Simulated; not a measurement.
# LiF (Fm-3m): Na_Li, q = −1

One charge state (−1) of a substitutional impurity in LiF (Fm-3m), run in a cell of 54 host atoms with 1 Li taken out and 1 Na put in.

Calculated with an electronic-structure code; plane-wave PAW DFT, PBEsol; relaxation and single points of a defect supercell at fixed charge in a uniform background.

**1. The structure**

The cell holds 54 atoms: 26 Li, 27 F and 1 Na. Cell: a = 8.499 Å, b = 8.499 Å, c = 8.499 Å, α = 60.0°, β = 60.0°, γ = 60.0°. It derives from LiF (space group Fm-3m). Nearest the centre at fractional (0.667, 0.667, 0.333): Na51 at 0.00 Å, F28 at 2.00 Å, F34 at 2.00 Å, F32 at 2.00 Å, F44 at 2.00 Å, F46 at 2.00 Å, F50 at 2.00 Å, Li13 at 2.83 Å. The cell carries charge −1.

Coordinates:

```xyz
54
Lattice="0.0000 6.0099 6.0099 6.0099 0.0000 6.0099 6.0099 6.0099 0.0000" Properties=species:S:1:pos:R:3 pbc="T T T"
Li    0.0000    0.0000    0.0000
F     2.0033    2.0033    2.0033
Li    2.0033    2.0033    0.0000
F     4.0066    4.0066    2.0033
Li    4.0066    4.0066    0.0000
F     6.0099    6.0099    2.0033
Li    2.0033    0.0000    2.0033
F     4.0066    2.0033    4.0066
Li    4.0066    2.0033    2.0033
F     6.0099    4.0066    4.0066
Li    6.0099    4.0066    2.0033
F     8.0132    6.0099    4.0066
Li    4.0066    0.0000    4.0066
F     6.0099    2.0033    6.0099
Li    6.0099    2.0033    4.0066
F     8.0132    4.0066    6.0099
Li    8.0132    4.0066    4.0066
F    10.0165    6.0099    6.0099
Li    0.0000    2.0033    2.0033
F     2.0033    4.0066    4.0066
Li    2.0033    4.0066    2.0033
F     4.0066    6.0099    4.0066
Li    4.0066    6.0099    2.0033
F     6.0099    8.0132    4.0066
Li    2.0033    2.0033    4.0066
F     4.0066    4.0066    6.0099
Li    4.0066    4.0066    4.0066
F     6.0099    6.0099    6.0099
Li    6.0099    6.0099    4.0066
F     8.0132    8.0132    6.0099
Li    4.0066    2.0033    6.0099
F     6.0099    4.0066    8.0132
Li    6.0099    4.0066    6.0099
F     8.0132    6.0099    8.0132
Li    8.0132    6.0099    6.0099
F    10.0165    8.0132    8.0132
Li    0.0000    4.0066    4.0066
F     2.0033    6.0099    6.0099
Li    2.0033    6.0099    4.0066
F     4.0066    8.0132    6.0099
Li    4.0066    8.0132    4.0066
F     6.0099   10.0165    6.0099
Li    2.0033    4.0066    6.0099
F     4.0066    6.0099    8.0132
Li    4.0066    6.0099    6.0099
F     6.0099    8.0132    8.0132
Li    6.0099    8.0132    6.0099
F     8.0132   10.0165    8.0132
Li    4.0066    4.0066    8.0132
F     6.0099    6.0099   10.0165
Na    6.0099    6.0099    8.0132
F     8.0132    8.0132   10.0165
Li    8.0132    8.0132    8.0132
F    10.0165   10.0165   10.0165
```

The host's dielectric constants go in as inputs: 2.09 for the electrons alone, 9.46 with the ions, from a response run on this crystal (DFPT, PBEsol) at that run's own cell.

The cell's shortest repeat is 8.5 Å.

The run is spin-polarised, with the moment locked to 1 μB.

**2. Relaxation, PBEsol**

Random displacements of about 0.05 Å break the site symmetry at the start, so that the relaxation can reach a distorted minimum if there is one. Forces are taken at one point at (¼, ¼, ¼). The cell holds 1 electron more than the neutral one, with a uniform background that keeps it neutral on the whole. The electron count is odd, so at least one spin is unpaired; this run locks the moment at 1 μB.

qm1_M1.relax/input.yaml reads:

```yaml
crystal:
  lattice:
    - [0.0, 2.00329385, 2.00329385]
    - [2.00329385, 0.0, 2.00329385]
    - [2.00329385, 2.00329385, 0.0]
  atoms:
    - { symbol: Li, position: [0.0, 0.0, 0.0] }
    - { symbol: F, position: [0.5, 0.5, 0.5] }
  supercell: [3, 3, 3]
  defects: [{ substitution: { at: 50, symbol: Na } }]
total_charge: -1
basis:
  ecutwfc: 420
  xc_grid: 2
hamiltonian:
  xc: pbesol
  pseudopotentials: { kind: paw, paw: { folder: soft_1 }, xc_functional: pbe }
kpoints:
  mp_grid: { grid: [1, 1, 1], shift: [0.25, 0.25, 0.25] }
magnetization:
  spin_polarized: true
  initial_magnetization: 1
  spin_locking: { lock_magnetization: hard }
scf:
  occupations: { method: fixed }
  max_iter: 60
output:
  forces: true
  charged_corrections: { epsilon: 2.09, static_epsilon: 9.46 }
relax:
  f_tol: 0.02
  max_steps: 80
  random_displacement: { amplitude: 0.05, seed: 3127 }
checkpoint:
  write: "../qm1_M1.relax.run"
  compress: false
  write_wavefunctions: true
  write_every: 100000
```

Started as:

```
dft run input.yaml --threads 4 --pin off --max-ram 7536MiB --backend cpu --events-out ev --progress --plain --runs-dir out
```

Numbers of over 12 decimals in the logs are rounded to 6 here.

Output:

```text
[... repeated set-up lines and file paths are left out, and long positions are rounded to six places ...]
Engine: dft, aarch64-unknown-linux-gnu
Pseudopotentials: kind: paw
Pseudopotential: Li, paw, valence charge 3, recommended cutoff 420 eV (normal), soft_1/Li.paw
Pseudopotential: F, paw, valence charge 7, recommended cutoff 420 eV (normal), soft_1/F.paw
Pseudopotential: Na, paw, valence charge 9, recommended cutoff 420 eV (normal), soft_1/Na.paw
Functional definition: PBEsol
  exchange = pbesol_x
  correlation = pbesol_c
Crystal: 54 atoms, lattice volume = 434.138 Å³
Basis set: ecut = 420 eV, 8441 PW (Γ), exchange–correlation on 120×120×120 points (8 copies of the dense FFT grid, shifted against one another)
Bands: 193, of which v1, the nominal top of the filled ones, is band 139 counted from 1 (138 counted from 0)
Symmetry: 1 space group operations
k-points: 1
Non-local potential: Li, projectors of the file, l = 0: 3, l = 1: 2, l = 2: 1
Non-local potential: F, projectors of the file, l = 0: 2, l = 1: 2, l = 2: 1
Non-local potential: Na, projectors of the file, l = 0: 3, l = 1: 2, l = 2: 1
PAW form: soft (Blöchl's): semilocal exchange-correlation on the pseudo side does not see the compensation charge
PAW frozen core: F, regenerated for the run's functional, and the local potential with it (the file was generated under x = pbe(κ = 0.804, μ = 0.219515), c = pbe(β = 0.066725))
PAW frozen core: Na, regenerated for the run's functional, and the local potential with it (the file was generated under x = pbe(κ = 0.804, μ = 0.219515), c = pbe(β = 0.066725))
PAW one-centre angular grid: Li, 110 points (default); XC on 64 Gauss nodes
PAW one-centre angular grid: F, 110 points (default); XC on 64 Gauss nodes
PAW one-centre angular grid: Na, 110 points (default); XC on 64 Gauss nodes
Initial density: superposition of atomic densities (chi_scale 0.1, normalization cell, long waves kept (reshape's long-wave potential 0.30 eV rms))
Starting moments: Σ|m| = 1 μB on 54 of 54 sites
Initial wavefunctions: pseudopotential atomic-orbital guess
Functional: x = pbesol(κ = 0.804, μ = 0.123457), c = pbesol(β = 0.046)
SCF iter   1: F=—  HF=-28441.944629 eV  |F-HF|=—  |Δ(HF+E_count)|=         —  Δρ=4.36e-2 (↑4.20e-2 ↓4.36e-2)  dr2=2.26e1  dr2_m=2.72e-2  M=1.000 μB ∫|m|=1.001 μB  β_m=0.30  ethr=3.10e-3  ⟨swp⟩=5.0  Hψ=1170  notcnv=0  defer=92
preconditioner: auto → Resta (q_TF=auto, 2.531 Å⁻¹)  ε∞=3.3  [insulator: Δε(μ)=1.235 eV  Ē_g=15.010 eV  n_scr=112 (ndim 8)  ℏωp=22.8 eV  f_vac=0.000  ε∞_Penn≈3.3]
spin=Collinear: Resta preconditioning applied to the charge; magnetization (m = ρ↑ − ρ↓) channel mixes plain (no charge-response kernel on spin).
SCF iter   2: F=—  HF=-28438.384109 eV  |F-HF|=—  |Δ(HF+E_count)|=    3.56e0  Δρ=2.62e-2 (↑2.42e-2 ↓2.62e-2)  dr2=8.49e0  dr2_m=1.16e-2  M=1.000 μB ∫|m|=1.004 μB  β_m=0.49  ethr=3.10e-3  ⟨swp⟩=2.0  Hψ=696  notcnv=0  defer=92
SCF iter   3: F=—  HF=-28437.640758 eV  |F-HF|=—  |Δ(HF+E_count)|=   7.43e-1  Δρ=8.42e-3 (↑7.63e-3 ↓8.42e-3)  dr2=9.90e-1  dr2_m=2.07e-3  M=1.000 μB ∫|m|=1.016 μB  β_m=0.61  ethr=3.06e-3  ⟨swp⟩=2.5  Hψ=644  notcnv=0  defer=99
SCF iter   4: F=—  HF=-28437.571688 eV  |F-HF|=—  |Δ(HF+E_count)|=   6.91e-2  Δρ=1.86e-3 (↑1.78e-3 ↓1.86e-3)  dr2=4.53e-2  dr2_m=4.29e-4  M=1.000 μB ∫|m|=1.025 μB  β_m=0.69  ethr=3.57e-4  ⟨swp⟩=2.5  Hψ=637  notcnv=0  defer=105
SCF iter   5: F=—  HF=-28437.579537 eV  |F-HF|=—  |Δ(HF+E_count)|=   7.85e-3  Δρ=5.64e-4 (↑5.64e-4 ↓5.45e-4)  dr2=3.07e-3  dr2_m=4.01e-5  M=1.000 μB ∫|m|=1.027 μB  β_m=0.82  ethr=1.64e-5  ⟨swp⟩=2.5  Hψ=576  notcnv=0  defer=105
SCF iter   6: F=—  HF=-28437.582550 eV  |F-HF|=—  |Δ(HF+E_count)|=   3.01e-3  Δρ=3.70e-4 (↑3.51e-4 ↓3.70e-4)  dr2=1.16e-3  dr2_m=2.61e-6  M=1.000 μB ∫|m|=1.027 μB  β_m=0.69  ethr=1.11e-6  ⟨swp⟩=2.0  Hψ=621  notcnv=0  defer=105
SCF iter   7: F=—  HF=-28437.582325 eV  |F-HF|=—  |Δ(HF+E_count)|=   2.25e-4  Δρ=4.24e-5 (↑4.24e-5 ↓3.89e-5)  dr2=2.02e-5  dr2_m=1.03e-6  M=1.000 μB ∫|m|=1.027 μB  β_m=0.85  ethr=4.19e-7  ⟨swp⟩=2.0  Hψ=517  notcnv=0  defer=105
SCF iter   8: F=-28437.582340 eV  HF=-28437.582341 eV  |F-HF|=9.49e-7  |Δ(HF+E_count)|=   1.60e-5  Δρ=1.35e-5 (↑1.35e-5 ↓1.26e-5)  dr2=1.46e-6  dr2_m=1.50e-8  M=1.000 μB ∫|m|=1.027 μB  ethr=3.61e-9  ⟨swp⟩=3.5  Hψ=949  notcnv=0
SCF 1 converged in 8 iterations: F = -28437.582340 eV  dr2 = 1.46e-6
  greatest PAW one-centre occupation: 1.000 electrons in one spin orbital (limit 2), on the Na atom at site 50 (counted from 0), in its partial waves of l = 1
relax step   1: F+E_penalty+E_count = -28437.58234036 eV  Δ(F+E_penalty+E_count) = +0.000e0 eV  max|allowed force component| = 1.993e0 eV/Å  Δτ_max = 0.0000 Å  (8 SCF iters, dr2 threshold 1.00e-5 eV, accepted)
[... the SCF cycles and remarks between the steps are left out from here to the last step ...]
relax step   2: F+E_penalty+E_count = -28437.99964937 eV  Δ(F+E_penalty+E_count) = -4.173e-1 eV  max|allowed force component| = 1.276e0 eV/Å  Δτ_max = 0.0549 Å  (5 SCF iters, dr2 threshold 1.00e-4 eV, accepted)
relax step   3: F+E_penalty+E_count = -28438.38001602 eV  Δ(F+E_penalty+E_count) = -3.804e-1 eV  max|allowed force component| = 7.165e-2 eV/Å  Δτ_max = 0.1209 Å  (6 SCF iters, dr2 threshold 1.00e-4 eV, accepted)
relax step   4: F+E_penalty+E_count = -28438.38341052 eV  Δ(F+E_penalty+E_count) = -3.394e-3 eV  max|allowed force component| = 2.319e-2 eV/Å  Δτ_max = 0.0138 Å  (7 SCF iters, accepted)
SCF iter   1: F=—  HF=-28438.383329 eV  |F-HF|=—  |Δ(HF+E_count)|=         —  Δρ=4.20e-4 (↑3.83e-4 ↓4.20e-4)  dr2=1.12e-3  dr2_m=1.33e-5  M=1.000 μB ∫|m|=1.031 μB  β_m=0.30  ethr=6.47e-6  ⟨swp⟩=5.0  Hψ=717  notcnv=0  defer=105
SCF iter   2: F=—  HF=-28438.383590 eV  |F-HF|=—  |Δ(HF+E_count)|=   2.61e-4  Δρ=3.03e-4 (↑2.74e-4 ↓3.03e-4)  dr2=6.09e-4  dr2_m=6.17e-6  M=1.000 μB ∫|m|=1.031 μB  β_m=0.65  ethr=4.04e-7  ⟨swp⟩=1.0  Hψ=402  notcnv=0  defer=104
SCF iter   3: F=—  HF=-28438.383857 eV  |F-HF|=—  |Δ(HF+E_count)|=   2.67e-4  Δρ=3.06e-5 (↑2.52e-5 ↓3.06e-5)  dr2=8.73e-6  dr2_m=1.34e-7  M=1.000 μB ∫|m|=1.031 μB  β_m=0.63  ethr=2.20e-7  ⟨swp⟩=2.0  Hψ=494  notcnv=0  defer=93
SCF iter   4: F=—  HF=-28438.384442 eV  |F-HF|=—  |Δ(HF+E_count)|=   5.85e-4  Δρ=1.34e-5 (↑1.34e-5 ↓1.28e-5)  dr2=1.36e-6  dr2_m=5.85e-8  M=1.000 μB ∫|m|=1.031 μB  β_m=0.76  ethr=3.15e-9  ⟨swp⟩=3.0  Hψ=513  notcnv=0  defer=92
iter 5 did not close the SCF: its close was put off for a magnetic moment that had not settled (scf_convergence_deferred on its scf_iter line)
SCF iter   5: F=-28438.384443 eV  HF=-28438.384443 eV  |F-HF|=7.28e-8  |Δ(HF+E_count)|=   1.02e-6  Δρ=3.01e-6 (↑2.77e-6 ↓3.01e-6)  dr2=9.36e-8  dr2_m=1.63e-9  M=1.000 μB ∫|m|=1.031 μB  β_m=0.88  ethr=3.61e-11  ⟨swp⟩=2.0  Hψ=1174  notcnv=0
SCF iter   6: F=-28438.384443 eV  HF=-28438.384443 eV  |F-HF|=1.83e-9  |Δ(HF+E_count)|=   8.73e-8  Δρ=8.18e-7 (↑8.18e-7 ↓7.86e-7)  dr2=6.52e-9  dr2_m=2.53e-11  M=1.000 μB ∫|m|=1.031 μB  ethr=3.38e-11  ⟨swp⟩=2.0  Hψ=1100  notcnv=0
SCF 5 converged in 6 iterations: F = -28438.384443 eV  dr2 = 6.52e-9
relax step   5: F+E_penalty+E_count = -28438.38444272 eV  Δ(F+E_penalty+E_count) = -1.032e-3 eV  max|allowed force component| = 7.489e-3 eV/Å  Δτ_max = 0.0086 Å  (6 SCF iters, accepted)
NSCF: frozen V_eff on 1 k-points
the band table was solved once a step of the walk had ended and its energy, with any forces and stress, was formed, with the checks that follow a solve (1840 applications of the Hamiltonian). They found nothing against the state; [...]
SCF converged after 6 iterations
Stability checked in part: among states of this total moment the steps that led to this state did not find it unstable. No probe was made; neither looks for a lower state of another moment (fixed_total_moment; see scf.lower_state_search)
Magnetization: 1.0000 μB (139.0000 up, 138.0000 down)
Absolute magnetization: 1.0343 μB (∫|ρ↑−ρ↓|, with the PAW one-centre terms)
Spin contamination: 0.0004 ħ² per cell (⟨S²⟩ above its minimum at these occupations)
Per-site moments (μB) at R_I (Å): [(0.00365638, 0.775144), (0.00240298, 0.817162), (0.00534296, 0.825301), [... 51 left out ...]
Free energy (F): -28438.384443 eV
Harris-Foulkes:  -28438.384443 eV  (|F-HF|=1.83e-9)
Internal energy: -28438.384443 eV  (E = F + TS)
E sigma→0 (E₀):  -28438.384443 eV
Fermi energy:    10.209975 (↑ 10.209975, ↓ 1.147986) eV
--- Per-component energies (eV) ---
  E_band       = -3207.594501
  E_kinetic    = 5945.204069
  E_local      = -18592.212111  (includes V_loc(G=0)·N_el)
  E_nonlocal   = 2140.713767
  E_hartree    = 6419.746771
  E_xc         = -2356.968039
  E_vxc        = -3045.438131  (∫ρ·V_xc dr)
  E_paw        = -6226.829187  (= ΣΔE_a)
  E_vpaw       = -2495.384378  (= ΣTr[D̂ρ^β])
  E_aug_tail   = 0.026467  (compensation charges beyond the density's cutoff)
  E_ewald      = -15769.266825
  E_core_change = 1.200646  (= ΣΔE_core)
  E_smearing   = -0.000000  (= −TS)
  E_closure    = 0.000000  (closes the sum)
  E_deformation_potential = -15.933125  (in the stress; not in F)
  Σ components = -28438.384443   (vs F -28438.384443, Δ=0.00e0)
--- Forces (eV/Å), atoms counted from 1 ---
  atom   1  Li    -0.00004635    -0.00254843     0.00283697
  atom   2  F      0.00043519     0.00039521    -0.00294344
  [... 25 atoms left out ...]
  atom  28  F     -0.00152170    -0.00746718    -0.00080021
  [... 3 atoms left out ...]
  atom  32  F     -0.00158846    -0.00050417    -0.00718456
  [... 1 atom left out ...]
  atom  34  F      0.00062121     0.00170603     0.00151410
  atom  35  Li     0.00070742     0.00098964    -0.00061897
  [... 8 atoms left out ...]
  atom  44  F     -0.00058808    -0.00188489    -0.00163451
  [... 1 atom left out ...]
  atom  46  F      0.00150955     0.00094271     0.00715283
  atom  47  Li    -0.00002448     0.00227562    -0.00232524
  [... 2 atoms left out ...]
  atom  50  F      0.00118822     0.00748943     0.00065396
  atom  51  Na     0.00020895    -0.00018835     0.00031820
  [... 1 atom left out ...]
  atom  53  Li    -0.00008794    -0.00009304    -0.00165780
  [... 1 atom left out ...]
  max |Σ_I F_I| component: 2.88e-6 eV/Å
--- Charged-cell corrections in eV (Makov–Payne, q = -1.000 e, ε = 9.460) ---
  F (periodic)     = -28438.384443  (uncorrected; the corrections below are reported, never added to it)
  E_corr1          = +0.290309  (monopole, q²α_M/2εL)
  F Makov-Payne    = -28438.094133  (F + E_corr1; no measured alignment; for a localised charge, not one spread in a band: unchecked)
  no potential alignment in this run, which stands beside a crystal: run the host's input off dft write-host-input, and read the two finished runs by dft place-levels (neither reads a slab, a wire or a sheet, whose cell leaves a vacuum)
--- Band table (eV) ---
  k-point 0 ↑: bands = ["-44.8933", "-39.0458", "-39.0270", "-39.0128", [... 185 left out ...] "18.4782", "18.9935", "19.2408", "19.2416"]
  k-point 0 ↓: bands = ["-44.8790", "-39.0284", "-39.0106", "-38.9962", [... 185 left out ...] "18.6365", "19.1055", "19.3485", "19.3493"]
--- Relaxed structure (5 steps of the walk, 5 accepted, 0 SCFs on fresh bases) ---
  F+E_penalty+E_count = -28438.38444272 eV   max|allowed force component| = 7.489e-3 eV/Å
  atoms:
    - { symbol: Li, position: [0.001025, 0.000308, -0.000717] }
    - { symbol: F, position: [0.166638, 0.165894, 0.166977] }
    [... 25 atoms left out ...]
    - { symbol: F, position: [0.488699, 0.487723, 0.511522] }
    [... 3 atoms left out ...]
    - { symbol: F, position: [0.488687, 0.843782, 0.155463] }
    [... 1 atom left out ...]
    - { symbol: F, position: [0.488873, 0.843964, 0.511687] }
    - { symbol: Li, position: [0.329569, 0.665904, 0.670694] }
    [... 8 atoms left out ...]
    - { symbol: F, position: [0.844424, 0.487837, 0.155576] }
    [... 1 atom left out ...]
    - { symbol: F, position: [0.844594, 0.488034, 0.511794] }
    - { symbol: Li, position: [0.666648, 0.328879, 0.670655] }
    [... 2 atoms left out ...]
    - { symbol: F, position: [0.844572, 0.844085, 0.155756] }
    - { symbol: Na, position: [0.666638, 0.665895, 0.333633] }
    [... 1 atom left out ...]
    - { symbol: Li, position: [0.666684, 0.665944, 0.670571] }
    [... 1 atom left out ...]
```

It took 39 s on 4 threads of Arm Neoverse V1, shared host; peak memory 1.2 GiB; 2.5 min of CPU time.

The steps of the relaxation:

| step | energy less that of the first step (eV) | largest force component (eV/Å) |
| --- | --- | --- |
| 1 | 0.0000 | 1.9932 |
| 2 | -0.4173 | 1.2765 |
| 3 | -0.7977 | 0.0717 |
| 4 | -0.8011 | 0.0232 |
| 5 | -0.8021 | 0.0075 |

The atoms that moved most (Å, from the sites as typed, ahead of the random displacement, the mean shift of all atoms taken out):

| atom | dx | dy | dz | length |
| --- | --- | --- | --- | --- |
| F32 | -0.002 | -0.137 | 0.000 | 0.137 |
| F28 | -0.002 | 0.000 | -0.137 | 0.137 |
| F44 | -0.137 | -0.002 | -0.002 | 0.137 |
| F34 | 0.137 | 0.002 | 0.002 | 0.137 |
| F46 | 0.002 | 0.137 | 0.001 | 0.137 |
| F50 | 0.002 | 0.000 | 0.137 | 0.137 |
| Li35 | 0.022 | 0.000 | -0.022 | 0.032 |
| Li13 | -0.022 | 0.000 | 0.022 | 0.032 |

The largest force component ends at 0.0075 eV/Å, within the tolerance of 0.02 eV/Å. The energy fell by 0.80 eV, counted from the randomly displaced start.

Neighbours of Na51 at the end:

| atom | distance (Å) |
| --- | --- |
| F28 | 2.140 |
| F44 | 2.140 |
| F46 | 2.140 |
| F32 | 2.140 |
| F34 | 2.140 |
| F50 | 2.140 |
| Li45 | 2.864 |
| Li49 | 2.864 |
| Li53 | 2.864 |
| Li39 | 2.864 |
| Li47 | 2.864 |
| Li37 | 2.865 |
| Li33 | 2.865 |
| Li15 | 2.865 |
| Li9 | 2.865 |
| Li21 | 2.865 |

[end of part 1 of 2]

[Logs are printed without paths, hosts, clocks, repeated set-up lines and the standing remarks that a program may print on its own settings, such as how far it seeks lower states.]

[Hosts, paths, dates, database ids (printed as entryN), source tags and the programs' standing remarks are cut or masked in the printed files.]

[A defect's name tells the site on which it was built; relaxed atoms can leave that site.]

[For some hosts the program warned that the k-mesh of the response run may be too coarse for force constants and the static dielectric constant; such warnings are not shown here.]
